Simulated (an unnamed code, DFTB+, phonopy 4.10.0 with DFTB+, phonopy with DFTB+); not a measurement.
# BeS (F-43m): cheap methods against DFT phonons, part 4 of 4

Wanted: phonons of BeS (F-43m) from tight binding beside DFT.

unnamed code; DFT LDA, scalar-relativistic, plane waves, PAW (first level; the others are named where they enter).

So far, highest frequency (cm⁻¹): step 5 (linear response in the unnamed code, LDA) 676; step 7 (from forces to phonons, DFTB+ GFN1-xTB) 792; step 11 (force constants by phonopy, DFTB+ GFN1-xTB (own cell)) 795; step 14 (from forces to phonons, DFTB+ GFN2-xTB) 750.

The database entry behind the starting cell differs from later determinations by our own check (0.1 to 0.3 % short, probably kX units), so it need not match the best structure at ambient conditions.

**15. The two compared: unnamed-code LDA and DFTB+ GFN2-xTB**

Modes are paired by rank here, not by symmetry.

Worked out from the results:

```
root-mean-square difference : 85.25 cm⁻¹
largest difference          : 119.0 cm⁻¹
```

The 12 of 21 modes that differ most. Frequencies side by side:

```
q (reciprocal lattice)  mode  unnamed LDA (cm⁻¹)  DFTB+ GFN2-xTB (cm⁻¹)
            0 0 0.3333     1              146.4                  262.6
            0 0 0.3333     2              146.4                  262.6
            0 0 0.3333     3              319.9                  426.3
            0 0 0.3333     4                577                  668.3
            0 0 0.3333     5                577                  668.3
       0 0.3333 0.3333     1              205.5                  286.8
       0 0.3333 0.3333     2              205.5                  286.8
       0 0.3333 0.3333     3              324.2                  430.4
      0 0.3333 -0.3333     1              210.8                  329.8
      0 0.3333 -0.3333     2              302.2                  392.7
      0 0.3333 -0.3333     3              337.4                  422.6
      0 0.3333 -0.3333     5              558.9                  657.1
```

Differences on the mesh leave out the acoustic modes at Γ and count each listed wavevector once.

The largest difference on the solved modes is 119.0 cm⁻¹, 18 % of the first level's highest frequency, between 211 and 330 cm⁻¹ as paired by rank.

**16. Forces on displaced supercells, DFTB+ IPEA1-xTB**

Extended tight binding keeps a minimal basis and fitted matrix elements, to save cost against DFT; its parameters were fitted to molecules.

This step: IPEA1-xTB tight binding, periodic (DFTB+ 25.1).

forces.py reads:

```python
import os
import numpy as np
from ase.io import read, write
from ase.units import Rydberg
from ase.calculators.dftb import Dftb
from glob import glob

def calculator(label):
    return Dftb(label=label, directory=label, kpts={'size': (3, 3, 3), 'gamma': True}, Hamiltonian_='xTB', Hamiltonian_Method='IPEA1-xTB', Hamiltonian_SCCTolerance=1e-8, Hamiltonian_MaxSCCIterations=200, Hamiltonian_Filling='Fermi { Temperature [K] = 300 }', Hamiltonian_Mixer='Broyden { MixingParameter = 0.1 }')

forces = []
for name in sorted(glob('POSCAR-*')):
    atoms = read(name, format='vasp')
    atoms.calc = calculator(name.replace('POSCAR', 'disp'))
    forces.append(atoms.get_forces())
    print(name, 'energy', round(atoms.get_potential_energy(), 6), 'eV  largest force', round(float(abs(forces[-1]).max()), 5), 'eV/A', flush=True)
np.save('forces.npy', np.array(forces))
```

POSCAR reads:

```
Be S 
 1.0000000000000000
    -2.3982014681999999    0.0000000000000000    2.3982014681999999
     0.0000000000000000    2.3982014681999999    2.3982014681999999
    -2.3982014681999999    2.3982014681999999    0.0000000000000000
 Be  S  
   1   1
Direct
 -0.0000000000000000  0.0000000000000000 -0.0000000000000000
  0.2500000000000000  0.2500000000000000  0.2500000000000000
```

displace.py reads:

```python
import phonopy
from phonopy.interface.calculator import read_crystal_structure, write_supercells_with_displacements
cell, info = read_crystal_structure('POSCAR', interface_mode='vasp')
ph = phonopy.Phonopy(cell, supercell_matrix=[3, 3, 3], primitive_matrix='P')
ph.generate_displacements(distance=0.01)
write_supercells_with_displacements('vasp', ph.supercell, ph.supercells_with_displacements)
ph.save('phonopy_disp.yaml')
print(len(ph.supercells_with_displacements), 'displaced supercells of', len(ph.supercell), 'atoms')
```

On the command line:

```sh
python displace.py
OMP_NUM_THREADS=2 python forces.py
```

The log of the run:

```text
POSCAR-001 energy -3460.904139 eV  largest force 0.15163 eV/A
POSCAR-002 energy -3460.904066 eV  largest force 0.162 eV/A
```

The largest force components lie between 0.15 and 0.16 eV/Å.

**17. From forces to phonons, DFTB+ IPEA1-xTB**

phonons.py reads:

```python
import numpy as np
import phonopy

ph = phonopy.load('phonopy_disp.yaml', produce_fc=False, is_nac=False)
f = np.load('forces.npy')
ph.forces = f - f.mean(axis=1, keepdims=True)
ph.produce_force_constants()
ph.symmetrize_force_constants()
ph.run_mesh([3, 3, 3], is_gamma_center=True)
m = ph.get_mesh_dict()
for q, w, x in zip(m['qpoints'], m['weights'], m['frequencies']):
    print('q', np.round(q, 4), 'weight', w, 'THz', np.round(x, 3))
ph.run_mesh([15, 15, 15], is_gamma_center=True)
ph.run_thermal_properties(temperatures=[100, 300], cutoff_frequency=0.05)
for t, F, S, C in zip(*ph.thermal_properties.thermal_properties):
    print(f'T {t:.0f} K  F {F:.3f} kJ/mol  S {S:.3f} J/K/mol  Cv {C:.3f} J/K/mol')
```

On the command line:

```sh
python phonons.py
```

The log of the run:

```text
<dir> DeprecationWarning: get_mesh_dict() is deprecated. Use the mesh property to access the Mesh result object; its qpoints, weights, frequencies, eigenvectors, and group_velocities attributes replace the dict keys.
  m = ph.get_mesh_dict()
q [0. 0. 0.] weight 1 THz [-0.     0.     0.    25.394 25.394 25.394]
q [0.3333 0.     0.    ] weight 8 THz [ 8.357  8.357 13.721 25.465 26.024 26.024]
q [0.3333 0.3333 0.    ] weight 6 THz [ 9.305  9.305 13.777 24.065 24.065 25.578]
q [-0.3333  0.3333  0.    ] weight 12 THz [10.509 12.995 13.502 23.875 24.983 25.404]
T 100 K  F 21.620 kJ/mol  S 1.189 J/K/mol  Cv 4.121 J/K/mol
T 300 K  F 19.985 kJ/mol  S 16.591 J/K/mol  Cv 26.766 J/K/mol
```

Worked out from the results:

```
mean frequency                                                     : 603.1 cm⁻¹
Debye temperature (second moment)                                  : 1205 K
logarithmic mean frequency                                         : 550.1 cm⁻¹
highest optical zone-centre mode (no LO-TO term)                   : 847.1 cm⁻¹
lowest optical zone-centre mode                                    : 847.1 cm⁻¹
lowest mode on the q mesh (acoustic ones at the zone centre apart) : 278.8 cm⁻¹
zero-point energy per atom                                         : 112.2 meV
heat capacity at 300 K                                             : 13.39 J/(mol atoms K)
vibrational entropy at 300 K                                       : 8.308 J/(mol atoms K)
```

No LO-TO term; unit eigenvectors of the mass-weighted matrix. The modes at Γ (shares of kinetic energy by element, %):

```
mode  frequency (cm⁻¹)  symmetry  Be %  S %
   1               0.0        T2    22   78
   2               0.0        T2    22   78
   3               0.0        T2    22   78
   4             847.1        T2    78   22
   5             847.1        T2    78   22
   6             847.1        T2    78   22
```

Frequencies (cm⁻¹) at each irreducible wavevector; negative means imaginary. Frequencies by wavevector:

```
   q (fractions)  star  mode 1  mode 2  mode 3  mode 4  mode 5  mode 6
           0 0 0     1       0       0       0   847.1   847.1   847.1
      0.3333 0 0     8   278.8   278.8   457.7   849.4   868.1   868.1
 0.3333 0.3333 0     6   310.4   310.4   459.6   802.7   802.7   853.2
-0.3333 0.3333 0    12   350.5   433.5   450.4   796.4   833.4   847.4
```

The top of the spectrum, reached at another wavevector, goes from 676 cm⁻¹ in the first level to 883 cm⁻¹ in the same cell, which was relaxed with LDA and not with IPEA1-xTB.

**18. The two compared: unnamed-code LDA and DFTB+ IPEA1-xTB**

Modes are paired by rank here, not by symmetry.

Numbers from this step:

- root-mean-square difference: 206.5 cm⁻¹
- largest difference: 291.0 cm⁻¹

The 12 of 21 modes that differ most. Frequencies side by side:

```
q (reciprocal lattice)  mode  unnamed LDA (cm⁻¹)  DFTB+ IPEA1-xTB (cm⁻¹)
                 0 0 0     4              592.9                   847.1
                 0 0 0     5              592.9                   847.1
                 0 0 0     6              592.9                   847.1
            0 0 0.3333     4                577                   849.4
            0 0 0.3333     5                577                   868.1
            0 0 0.3333     6              645.6                   868.1
       0 0.3333 0.3333     4              550.2                   802.7
       0 0.3333 0.3333     5              550.2                   802.7
       0 0.3333 0.3333     6              675.6                   853.2
      0 0.3333 -0.3333     4                553                   796.4
      0 0.3333 -0.3333     5              558.9                   833.4
      0 0.3333 -0.3333     6              611.9                   847.4
```

Differences on the mesh leave out the acoustic modes at Γ and count each listed wavevector once.

The largest difference on the solved modes is 291.0 cm⁻¹, 43 % of the first level's highest frequency, between 577 and 868 cm⁻¹ as paired by rank.

**19. The ladder**

Results are set side by side.

The reference's highest value is that of its solved modes. Ladder, by row:

```
                    level  volume (Å³/atom)  highest (cm⁻¹)  mean of the real modes (cm⁻¹)  deepest imaginary point, path included (cm⁻¹; 0: none)  zero-point energy (eV/cell)  CPU time (s)
              unnamed LDA             13.79           675.6                            416                                                       0                       0.1547          23.1
           DFTB+ GFN1-xTB             13.79           791.6                          520.4                                                       0                       0.1936             -
DFTB+ GFN1-xTB (own cell)             13.93           794.6                          514.3                                                       0                       0.1913             -
           DFTB+ GFN2-xTB             13.79           750.4                          503.2                                                       0                       0.1872             -
          DFTB+ IPEA1-xTB             13.79             883                          603.1                                                       0                       0.2243             -
```

The highest mode spans 675.6 to 883.0 cm⁻¹ over the rows.

**20. Summary of results**

```json
{
 "space group after relaxation": "F-43m",
 "volume per atom": "13.8 Å³",
 "gap on the k-mesh": "2.82 eV",
 "highest optical zone-centre mode (no LO-TO term) (first level)": "592.9 cm⁻¹",
 "lowest mode on the q mesh (acoustic ones at the zone centre apart) (first level)": "146.4 cm⁻¹",
 "zero-point energy per atom (first level)": "77.4 meV",
 "heat capacity at 300 K (first level)": "17.7 J/(mol atoms K)",
 "highest frequency, unnamed-code LDA": "675.6 cm⁻¹",
 "highest frequency, DFTB+ GFN1-xTB": "791.6 cm⁻¹",
 "highest frequency, DFTB+ GFN1-xTB (own cell)": "794.6 cm⁻¹",
 "highest frequency, DFTB+ GFN2-xTB": "750.4 cm⁻¹",
 "highest frequency, DFTB+ IPEA1-xTB": "883 cm⁻¹"
}
```

In words: In the first level's cell, DFTB+ GFN2-xTB misses unnamed-code LDA by 13 %, and DFTB+ IPEA1-xTB, the farthest, misses it by 31 % of its highest frequency (root mean square). Each in its own relaxed cell, DFTB+ GFN1-xTB misses unnamed-code LDA by 15 % of its highest frequency (root mean square). With unnamed-code LDA, BeS is stable on the wavevectors solved, and its spectrum reaches 676 cm⁻¹. Where modes are paired by rank, a crossing of modes can hide larger changes than these shares show. No LO-TO term was added to the displaced-cell results, so polar modes near Γ lack their splitting. Fitted and semiempirical models are trusted only near the systems that they were fitted to. These are harmonic frequencies at zero temperature: anharmonic shifts and linewidths and thermal expansion are left out.

[Host names and launcher messages were left out of these logs when they were recorded.]

[Logs are printed without paths, hosts, clocks, repeated set-up lines and the standing remarks that a program may print on its own settings, such as how far it seeks lower states.]

[Hosts, paths, dates, database ids (printed as entryN), source tags and the programs' standing remarks are cut or masked in the printed files.]
